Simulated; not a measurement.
**V_C-V_C (+1) in a 128-atom cell of C (Fd-3m)**

One charge state (+1) of a complex in C (Fd-3m), run in a cell of 128 host atoms with 2 C taken out.

Method: plane-wave PAW DFT, PBEsol; relaxation and single points of a defect supercell at fixed charge in a uniform background.

**1. Set-up**

The cell holds 126 atoms: 126 C. Cell: a = 10.052 Å, b = 10.052 Å, c = 10.052 Å, α = 60.0°, β = 60.0°, γ = 60.0°. It derives from C (space group Fd-3m). Nearest the centre at fractional (0.406, 0.531, 0.531): C54 at 1.94 Å, C53 at 1.94 Å, C84 at 1.94 Å, C83 at 1.94 Å, C77 at 1.94 Å, C60 at 1.94 Å, C76 at 2.63 Å, C55 at 2.63 Å. The cell carries charge +1.

Known beforehand: the electronic dielectric constant, 5.87, and the static one, 5.87, from a response run on this crystal (DFPT, PBEsol) at that run's own cell.

The cell's shortest repeat is 10.1 Å.

Spin is on, and the cell's moment is fixed at 1 μB.

**2. Geometry, PBEsol**

Random displacements of about 0.05 Å break the site symmetry at the start, so that the relaxation can reach a distorted minimum if there is one. Forces are taken at one point at (¼, ¼, ¼). The cell holds 1 electron fewer than the neutral one, with a uniform background that keeps it neutral on the whole. The electron count is odd, so at least one spin is unpaired; this run locks the moment at 1 μB.

Contents of qp1_M1.relax/input.yaml:

```yaml
crystal:
  lattice:
    - [0.0, 1.77688093, 1.77688093]
    - [1.77688093, 0.0, 1.77688093]
    - [1.77688093, 1.77688093, 0.0]
  atoms:
    - { symbol: C, position: [0.0, 0.0, 0.0] }
    - { symbol: C, position: [0.25, 0.25, 0.25] }
  supercell: [4, 4, 4]
  defects: [{ vacancy: 84 }, { vacancy: 53 }]
total_charge: 1
basis:
  ecutwfc: 420
  xc_grid: 2
hamiltonian:
  xc: pbesol
  pseudopotentials: { kind: paw, paw: { folder: soft_1 }, xc_functional: pbe }
kpoints:
  mp_grid: { grid: [1, 1, 1], shift: [0.25, 0.25, 0.25] }
magnetization:
  spin_polarized: true
  initial_magnetization: 1
  spin_locking: { lock_magnetization: hard }
scf:
  occupations: { method: fixed }
  max_iter: 60
output:
  forces: true
  charged_corrections:
    epsilon: 5.87
    static_epsilon: 5.87
    defect_position: [0.40625, 0.53125, 0.53125]
relax:
  f_tol: 0.02
  max_steps: 80
  random_displacement: { amplitude: 0.05, seed: 46 }
checkpoint:
  write: "../qp1_M1.relax.run"
  compress: false
  write_wavefunctions: true
  write_every: 100000
```

The run is started by

```console
> dft run input.yaml --threads 4 --pin off --max-ram 15073MiB --backend cpu --events-out ev --progress --plain --runs-dir out
```

Numbers of over 12 decimals in the logs are rounded to 6 here.

Log:

```text
[... repeated set-up lines and file paths are left out, and long positions are rounded to six places ...]
Engine: dft, aarch64-unknown-linux-gnu
Pseudopotentials: kind: paw
Pseudopotential: C, paw, valence charge 4, recommended cutoff 420 eV (normal), soft_1/C.paw
Functional definition: PBEsol
  exchange = pbesol_x
  correlation = pbesol_c
Crystal: 126 atoms, lattice volume = 718.100 Å³
Basis set: ecut = 420 eV, 14163 PW (Γ), exchange–correlation on 144×144×144 points (8 copies of the dense FFT grid, shifted against one another)
Bands: 378, of which v1, the nominal top of the filled ones, is band 252 counted from 1 (251 counted from 0)
Symmetry: 1 space group operations
k-points: 1
Non-local potential: C, projectors of the file, l = 0: 2, l = 1: 2, l = 2: 1
PAW form: soft (Blöchl's): semilocal exchange-correlation on the pseudo side does not see the compensation charge
PAW frozen core: C, regenerated for the run's functional, and the local potential with it (the file was generated under x = pbe(κ = 0.804, μ = 0.219515), c = pbe(β = 0.066725))
PAW one-centre angular grid: C, 110 points (default); XC on 64 Gauss nodes
Initial density: superposition of atomic densities (chi_scale 0.1, normalization cell)
Starting moments: Σ|m| = 1 μB on 126 of 126 sites
Initial wavefunctions: pseudopotential atomic-orbital guess
Functional: x = pbesol(κ = 0.804, μ = 0.123457), c = pbesol(β = 0.046)
SCF iter   1: F=—  HF=-31111.489502 eV  |F-HF|=—  |Δ(HF+E_count)|=         —  Δρ=7.00e-2 (↑6.93e-2 ↓7.00e-2)  dr2=9.94e1  dr2_m=1.17e-1  M=1.000 μB ∫|m|=1.002 μB  β_m=0.30  ethr=3.10e-3  ⟨swp⟩=5.0  Hψ=2556  notcnv=0  defer=248
preconditioner: auto → Resta (q_TF=auto, 2.571 Å⁻¹)  ε∞=4.3  [insulator: Δε(μ)=0.110 eV  Ē_g=17.052 eV  n_scr=180 (ndim 8)  ℏωp=31.1 eV  f_vac=0.000  ε∞_Penn≈4.3]
spin=Collinear: Resta preconditioning applied to the charge; magnetization (m = ρ↑ − ρ↓) channel mixes plain (no charge-response kernel on spin).
SCF iter   2: F=—  HF=-31093.476546 eV  |F-HF|=—  |Δ(HF+E_count)|=    1.80e1  Δρ=5.05e-2 (↑5.02e-2 ↓5.05e-2)  dr2=5.20e1  dr2_m=6.33e-2  M=1.000 μB ∫|m|=1.013 μB  β_m=0.65  ethr=3.10e-3  ⟨swp⟩=3.0  Hψ=1280  notcnv=0  defer=248
SCF iter   3: F=—  HF=-31074.174868 eV  |F-HF|=—  |Δ(HF+E_count)|=    1.93e1  Δρ=1.34e-2 (↑1.34e-2 ↓7.05e-3)  dr2=3.84e0  dr2_m=9.97e-2  M=1.000 μB ∫|m|=1.102 μB  β_m=0.57  ethr=3.10e-3  ⟨swp⟩=3.0  Hψ=1031  notcnv=0  defer=248
SCF iter   4: F=—  HF=-31073.593067 eV  |F-HF|=—  |Δ(HF+E_count)|=   5.82e-1  Δρ=4.16e-3 (↑4.16e-3 ↓2.99e-3)  dr2=2.31e-1  dr2_m=1.24e-2  M=1.000 μB ∫|m|=1.192 μB  β_m=0.68  ethr=7.64e-4  ⟨swp⟩=3.0  Hψ=815  notcnv=0  defer=249
SCF iter   5: F=—  HF=-31073.668781 eV  |F-HF|=—  |Δ(HF+E_count)|=   7.57e-2  Δρ=2.70e-3 (↑2.70e-3 ↓1.85e-3)  dr2=1.58e-1  dr2_m=5.16e-3  M=1.000 μB ∫|m|=1.234 μB  β_m=0.63  ethr=4.59e-5  ⟨swp⟩=3.0  Hψ=861  notcnv=0  defer=249
SCF iter   6: F=—  HF=-31073.674229 eV  |F-HF|=—  |Δ(HF+E_count)|=   5.45e-3  Δρ=1.84e-3 (↑1.84e-3 ↓5.87e-4)  dr2=3.14e-2  dr2_m=6.01e-3  M=1.000 μB ∫|m|=1.262 μB  β_m=0.68  ethr=3.15e-5  ⟨swp⟩=3.0  Hψ=679  notcnv=0  defer=249
SCF iter   7: F=—  HF=-31073.679335 eV  |F-HF|=—  |Δ(HF+E_count)|=   5.11e-3  Δρ=8.81e-4 (↑8.81e-4 ↓2.71e-4)  dr2=5.90e-3  dr2_m=1.74e-3  M=1.000 μB ∫|m|=1.297 μB  β_m=0.84  ethr=6.25e-6  ⟨swp⟩=2.5  Hψ=759  notcnv=0  defer=249
SCF iter   8: F=—  HF=-31073.680575 eV  |F-HF|=—  |Δ(HF+E_count)|=   1.24e-3  Δρ=6.85e-4 (↑6.85e-4 ↓1.60e-4)  dr2=5.66e-3  dr2_m=8.97e-4  M=1.000 μB ∫|m|=1.311 μB  β_m=0.73  ethr=1.17e-6  ⟨swp⟩=2.5  Hψ=903  notcnv=0  defer=244
SCF iter   9: F=—  HF=-31073.680636 eV  |F-HF|=—  |Δ(HF+E_count)|=   6.16e-5  Δρ=3.48e-4 (↑3.48e-4 ↓8.58e-5)  dr2=8.50e-4  dr2_m=2.86e-4  M=1.000 μB ∫|m|=1.317 μB  β_m=0.87  ethr=1.13e-6  ⟨swp⟩=2.0  Hψ=643  notcnv=0  defer=246
SCF iter  10: F=—  HF=-31073.680936 eV  |F-HF|=—  |Δ(HF+E_count)|=   2.99e-4  Δρ=1.79e-4 (↑1.79e-4 ↓6.48e-5)  dr2=2.40e-4  dr2_m=8.02e-5  M=1.000 μB ∫|m|=1.315 μB  β_m=0.93  ethr=1.69e-7  ⟨swp⟩=2.5  Hψ=970  notcnv=0  defer=249
SCF iter  11: F=—  HF=-31073.681040 eV  |F-HF|=—  |Δ(HF+E_count)|=   1.04e-4  Δρ=9.29e-5 (↑9.29e-5 ↓5.69e-5)  dr2=9.15e-5  dr2_m=2.61e-5  M=1.000 μB ∫|m|=1.306 μB  β_m=0.95  ethr=4.78e-8  ⟨swp⟩=2.5  Hψ=1027  notcnv=0  defer=249
SCF iter  12: F=—  HF=-31073.681092 eV  |F-HF|=—  |Δ(HF+E_count)|=   5.21e-5  Δρ=4.27e-5 (↑3.44e-5 ↓4.27e-5)  dr2=3.82e-5  dr2_m=3.95e-6  M=1.000 μB ∫|m|=1.294 μB  β_m=0.87  ethr=1.82e-8  ⟨swp⟩=3.0  Hψ=1040  notcnv=0  defer=249
SCF iter  13: F=—  HF=-31073.681093 eV  |F-HF|=—  |Δ(HF+E_count)|=   5.55e-7  Δρ=8.69e-5 (↑8.69e-5 ↓7.59e-6)  dr2=7.89e-5  dr2_m=1.28e-5  M=1.000 μB ∫|m|=1.292 μB  β_m=0.73  ethr=7.59e-9  ⟨swp⟩=2.5  Hψ=978  notcnv=0  defer=249
SCF iter  14: F=—  HF=-31073.681099 eV  |F-HF|=—  |Δ(HF+E_count)|=   6.17e-6  Δρ=3.40e-5 (↑3.40e-5 ↓7.45e-6)  dr2=1.21e-5  dr2_m=2.08e-6  M=1.000 μB ∫|m|=1.287 μB  β_m=0.74  ethr=7.59e-9  ⟨swp⟩=2.5  Hψ=874  notcnv=0  defer=249
SCF iter  15: F=—  HF=-31073.681100 eV  |F-HF|=—  |Δ(HF+E_count)|=   1.52e-6  Δρ=6.48e-6 (↑6.48e-6 ↓2.01e-6)  dr2=4.18e-7  dr2_m=9.17e-8  M=1.000 μB ∫|m|=1.284 μB  β_m=0.72  ethr=1.99e-9  ⟨swp⟩=3.5  Hψ=1732  notcnv=0
SCF iter  16: F=-31073.681100 eV  HF=-31073.681100 eV  |F-HF|=1.95e-8  |Δ(HF+E_count)|=   1.21e-7  Δρ=2.04e-6 (↑2.04e-6 ↓8.16e-7)  dr2=3.78e-8  dr2_m=9.74e-9  M=1.000 μB ∫|m|=1.283 μB  ethr=8.30e-11  ⟨swp⟩=3.0  Hψ=1293  notcnv=0
SCF 1 converged in 16 iterations: F = -31073.681100 eV  dr2 = 3.78e-8
  greatest PAW one-centre occupation: 0.668 electrons in one spin orbital (limit 2), on the C atom at site 83 (counted from 0), in its partial waves of l = 0
relax step   1: F+E_penalty+E_count = -31073.68110034 eV  Δ(F+E_penalty+E_count) = +0.000e0 eV  max|allowed force component| = 3.525e0 eV/Å  Δτ_max = 0.0000 Å  (16 SCF iters, dr2 threshold 1.00e-5 eV, accepted)
[... the SCF cycles and remarks between the steps are left out from here to the last step ...]
relax step   2: F+E_penalty+E_count = -31080.14380986 eV  Δ(F+E_penalty+E_count) = -6.463e0 eV  max|allowed force component| = 1.717e0 eV/Å  Δτ_max = 0.1061 Å  (10 SCF iters, dr2 threshold 1.00e-4 eV, accepted)
relax step   3: F+E_penalty+E_count = -31081.63238404 eV  Δ(F+E_penalty+E_count) = -1.489e0 eV  max|allowed force component| = 2.238e-1 eV/Å  Δτ_max = 0.0552 Å  (10 SCF iters, dr2 threshold 1.00e-4 eV, accepted)
relax step   4: F+E_penalty+E_count = -31081.64165816 eV  Δ(F+E_penalty+E_count) = -9.274e-3 eV  max|allowed force component| = 1.443e-1 eV/Å  Δτ_max = 0.0165 Å  (11 SCF iters, dr2 threshold 3.13e-6 eV, accepted)
relax step   5: F+E_penalty+E_count = -31081.65185646 eV  Δ(F+E_penalty+E_count) = -1.020e-2 eV  max|allowed force component| = 1.443e-2 eV/Å  Δτ_max = 0.0073 Å  (10 SCF iters, dr2 threshold 1.30e-6 eV, accepted)
iter 1 solved again at ethr=4.34e-12 eV; its pass at ethr=3.10e-3 eV (dr2=2.18e-8 eV) is discarded
SCF iter   1: F=—  HF=-31081.651856 eV  |F-HF|=—  |Δ(HF+E_count)|=         —  Δρ=1.49e-6 (↑1.49e-6 ↓6.62e-7)  dr2=2.18e-8  dr2_m=5.59e-9  M=1.000 μB ∫|m|=1.149 μB  β_m=0.30  ethr=4.34e-12  ⟨swp⟩=1.0  Hψ=1692  notcnv=0  defer=240
iter 2 did not close the SCF: its close was put off for a magnetic moment that had not settled (scf_convergence_deferred on its scf_iter line)
SCF iter   2: F=-31081.651856 eV  HF=-31081.651856 eV  |F-HF|=2.75e-9  |Δ(HF+E_count)|=  4.04e-10  Δρ=9.07e-7 (↑9.07e-7 ↓6.97e-7)  dr2=3.04e-9  dr2_m=3.72e-9  M=1.000 μB ∫|m|=1.149 μB  β_m=0.45  ethr=4.33e-12  ⟨swp⟩=2.5  Hψ=1217  notcnv=0
iter 3 did not close the SCF: its close was put off for a magnetic moment that had not settled (scf_convergence_deferred on its scf_iter line)
SCF iter   3: F=-31081.651856 eV  HF=-31081.651856 eV  |F-HF|=1.95e-9  |Δ(HF+E_count)|=   4.49e-9  Δρ=7.88e-7 (↑7.88e-7 ↓5.12e-7)  dr2=1.49e-9  dr2_m=2.64e-9  M=1.000 μB ∫|m|=1.149 μB  β_m=0.72  ethr=1.00e-12  ⟨swp⟩=1.0  Hψ=1767  notcnv=0
iter 4 did not close the SCF: its close was put off for a magnetic moment that had not settled (scf_convergence_deferred on its scf_iter line)
SCF iter   4: F=-31081.651856 eV  HF=-31081.651856 eV  |F-HF|=3.64e-11  |Δ(HF+E_count)|=   6.22e-9  Δρ=3.73e-7 (↑3.55e-7 ↓3.73e-7)  dr2=8.55e-10  dr2_m=7.57e-10  M=1.000 μB ∫|m|=1.149 μB  β_m=0.80  ethr=1.00e-12  ⟨swp⟩=1.0  Hψ=1779  notcnv=0
SCF iter   5: F=-31081.651856 eV  HF=-31081.651856 eV  |F-HF|=3.20e-10  |Δ(HF+E_count)|=   2.41e-9  Δρ=2.75e-7 (↑2.75e-7 ↓1.15e-7)  dr2=7.13e-10  dr2_m=1.82e-10  M=1.000 μB ∫|m|=1.149 μB  ethr=1.00e-12  ⟨swp⟩=1.0  Hψ=1757  notcnv=0
SCF 6 converged in 5 iterations: F = -31081.651856 eV  dr2 = 7.13e-10
relax step   6: F+E_penalty+E_count = -31081.65185648 eV  Δ(F+E_penalty+E_count) = -2.397e-8 eV  max|allowed force component| = 1.436e-2 eV/Å  Δτ_max = 0.0000 Å  (5 SCF iters, accepted)
NSCF: frozen V_eff on 1 k-points
the band table was solved once a step of the walk had ended and its energy, with any forces and stress, was formed, with the checks that follow a solve (3663 applications of the Hamiltonian). They found nothing against the state; [...]
SCF converged after 5 iterations
Magnetization: 1.0000 μB (252.0000 up, 251.0000 down)
Absolute magnetization: 1.1515 μB (∫|ρ↑−ρ↓|, with the PAW one-centre terms)
Spin contamination: 0.0145 ħ² per cell (⟨S²⟩ above its minimum at these occupations)
Per-site moments (μB) at R_I (Å): [(0.000171722, 0.634270), (0.000210447, 0.634163), (0.000441549, 0.634256), [... 123 left out ...]
Free energy (F): -31081.651856 eV
Harris-Foulkes:  -31081.651856 eV  (|F-HF|=3.20e-10)
Internal energy: -31081.651856 eV  (E = F + TS)
E sigma→0 (E₀):  -31081.651856 eV
Fermi energy:    13.883374 (↑ 13.883374, ↓ 12.917179) eV
--- Per-component energies (eV) ---
  E_band       = 2099.898401
  E_kinetic    = 11297.633725
  E_local      = -7505.788577  (includes V_loc(G=0)·N_el)
  E_nonlocal   = 2894.154891
  E_hartree    = 1888.415214
  E_xc         = -5958.799222
  E_vxc        = -7380.885445  (∫ρ·V_xc dr)
  E_paw        = -12104.132046  (= ΣΔE_a)
  E_vpaw       = -982.049084  (= ΣTr[D̂ρ^β])
  E_aug_tail   = 0.002545  (compensation charges beyond the density's cutoff)
  E_ewald      = -21595.797048
  E_core_change = 2.658661  (= ΣΔE_core)
  E_smearing   = -0.000000  (= −TS)
  E_closure    = -0.000000  (closes the sum)
  E_deformation_potential = 21.467516  (in the stress; not in F)
  Σ components = -31081.651856   (vs F -31081.651856, Δ=0.00e0)
--- Forces (eV/Å), atoms counted from 1 ---
  atom   1  C      0.00012901     0.00000988     0.00048531
  atom   2  C      0.00134375     0.00390463     0.00367592
  [... 50 atoms left out ...]
  atom  53  C     -0.00304336     0.00480056    -0.00781384
  atom  54  C     -0.00336914    -0.01363959     0.00575358
  [... 5 atoms left out ...]
  atom  60  C      0.00770608     0.00871990     0.00003504
  [... 16 atoms left out ...]
  atom  77  C     -0.01312930     0.00466318    -0.01435841
  atom  78  C     -0.00230130    -0.00556146     0.00248604
  [... 4 atoms left out ...]
  atom  83  C      0.00764883     0.00119011     0.00932081
  atom  84  C     -0.00483648    -0.00757801     0.00951990
  atom  85  C     -0.00182472    -0.00371262    -0.00593123
  [... 3 atoms left out ...]
  atom  89  C     -0.00024552     0.00527352    -0.01044030
  [... 1 atom left out ...]
  atom  91  C      0.01070453     0.00636542    -0.00067696
  [... 35 atoms left out ...]
  max |Σ_I F_I| component: 1.23e-5 eV/Å
--- Charged-cell corrections in eV (Makov–Payne, q = +1.000 e, ε = 5.870) ---
  F (periodic)     = -31081.651856  (uncorrected; the corrections below are reported, never added to it)
  E_corr1          = +0.395605  (monopole, q²α_M/2εL)
  F Makov-Payne    = -31081.256252  (F + E_corr1; no measured alignment; for a localised charge, not one spread in a band: unchecked)
  no potential alignment in this run, which stands beside a crystal: run the host's input off dft write-host-input, and read the two finished runs by dft place-levels (neither reads a slab, a wire or a sheet, whose cell leaves a vacuum)
--- Band table (eV) ---
  k-point 0 ↑: bands = ["-8.2844", "-7.4304", "-6.8982", "-6.8549", [... 370 left out ...] "24.0278", "24.0536", "24.1027", "24.1068"]
  k-point 0 ↓: bands = ["-8.2767", "-7.4229", "-6.8937", "-6.8496", [... 370 left out ...] "24.0442", "24.0669", "24.1120", "24.1242"]
--- Relaxed structure (6 steps of the walk, 6 accepted, 0 SCFs on fresh bases) ---
  F+E_penalty+E_count = -31081.65185648 eV   max|allowed force component| = 1.436e-2 eV/Å
  atoms:
    - { symbol: C, position: [0.000379, -0.000362, 0.000155] }
    - { symbol: C, position: [0.063129, 0.062091, 0.062588] }
    [... 50 atoms left out ...]
    - { symbol: C, position: [0.245000, 0.495275, 0.495604] }
    - { symbol: C, position: [0.244064, 0.499466, 0.761202] }
    [... 5 atoms left out ...]
    - { symbol: C, position: [0.244041, 0.760499, 0.499986] }
    [... 16 atoms left out ...]
    - { symbol: C, position: [0.569348, 0.301391, 0.562626] }
    - { symbol: C, position: [0.500320, 0.255476, 0.745139] }
    [... 4 atoms left out ...]
    - { symbol: C, position: [0.569337, 0.562114, 0.301664] }
    - { symbol: C, position: [0.568428, 0.566447, 0.567191] }
    - { symbol: C, position: [0.500040, 0.499748, 0.748306] }
    [... 3 atoms left out ...]
    - { symbol: C, position: [0.500297, 0.744607, 0.255953] }
    [... 1 atom left out ...]
    - { symbol: C, position: [0.500026, 0.747619, 0.500297] }
    [... 35 atoms left out ...]
```

The job ended after 3.9 min (4 threads of Arm Neoverse V2, shared host; peak memory 3.2 GiB; 15 min of CPU time).

The steps of the relaxation:

| step | energy less that of the first step (eV) | largest force component (eV/Å) |
| --- | --- | --- |
| 1 | 0.0000 | 3.5247 |
| 2 | -6.4627 | 1.7170 |
| 3 | -7.9513 | 0.2238 |
| 4 | -7.9606 | 0.1443 |
| 5 | -7.9708 | 0.0144 |
| 6 | -7.9708 | 0.0144 |

The atoms that moved most (Å, from the sites as typed, ahead of the random displacement, the mean shift of all atoms taken out):

| atom | dx | dy | dz | length |
| --- | --- | --- | --- | --- |
| C84 | 0.063 | 0.071 | 0.070 | 0.118 |
| C53 | -0.063 | -0.071 | -0.070 | 0.118 |
| C54 | 0.078 | 0.033 | -0.046 | 0.097 |
| C83 | -0.078 | -0.033 | 0.045 | 0.096 |
| C60 | 0.076 | -0.047 | 0.032 | 0.095 |
| C77 | -0.076 | 0.045 | -0.031 | 0.094 |
| C78 | 0.006 | -0.036 | 0.041 | 0.055 |
| C48 | -0.006 | -0.040 | 0.037 | 0.055 |

The largest force component ends at 0.0144 eV/Å, within the tolerance of 0.02 eV/Å. The energy fell by 7.97 eV, counted from the randomly displaced start.

The atoms nearest to the centre after the run:

```
atom  distance (Å)
 C60         2.024
 C54         2.029
 C83         2.029
 C77         2.031
 C53         2.045
 C84         2.051
 C59         2.572
 C89         2.574
 C48         2.577
 C78         2.579
 C52         2.605
 C46         2.607
 C91         2.607
 C61         2.607
 C82         2.610
 C55         2.611
```

(Continued in part 2 of 2.)

[Logs are printed without paths, hosts, clocks, repeated set-up lines and the standing remarks that a program may print on its own settings, such as how far it seeks lower states.]

[Hosts, paths, dates, database ids (printed as entryN), source tags and the programs' standing remarks are cut or masked in the printed files.]

[A defect's name tells the site on which it was built; relaxed atoms can leave that site.]

[For some hosts the program warned that the k-mesh of the response run may be too coarse for force constants and the static dielectric constant; such warnings are not shown here.]
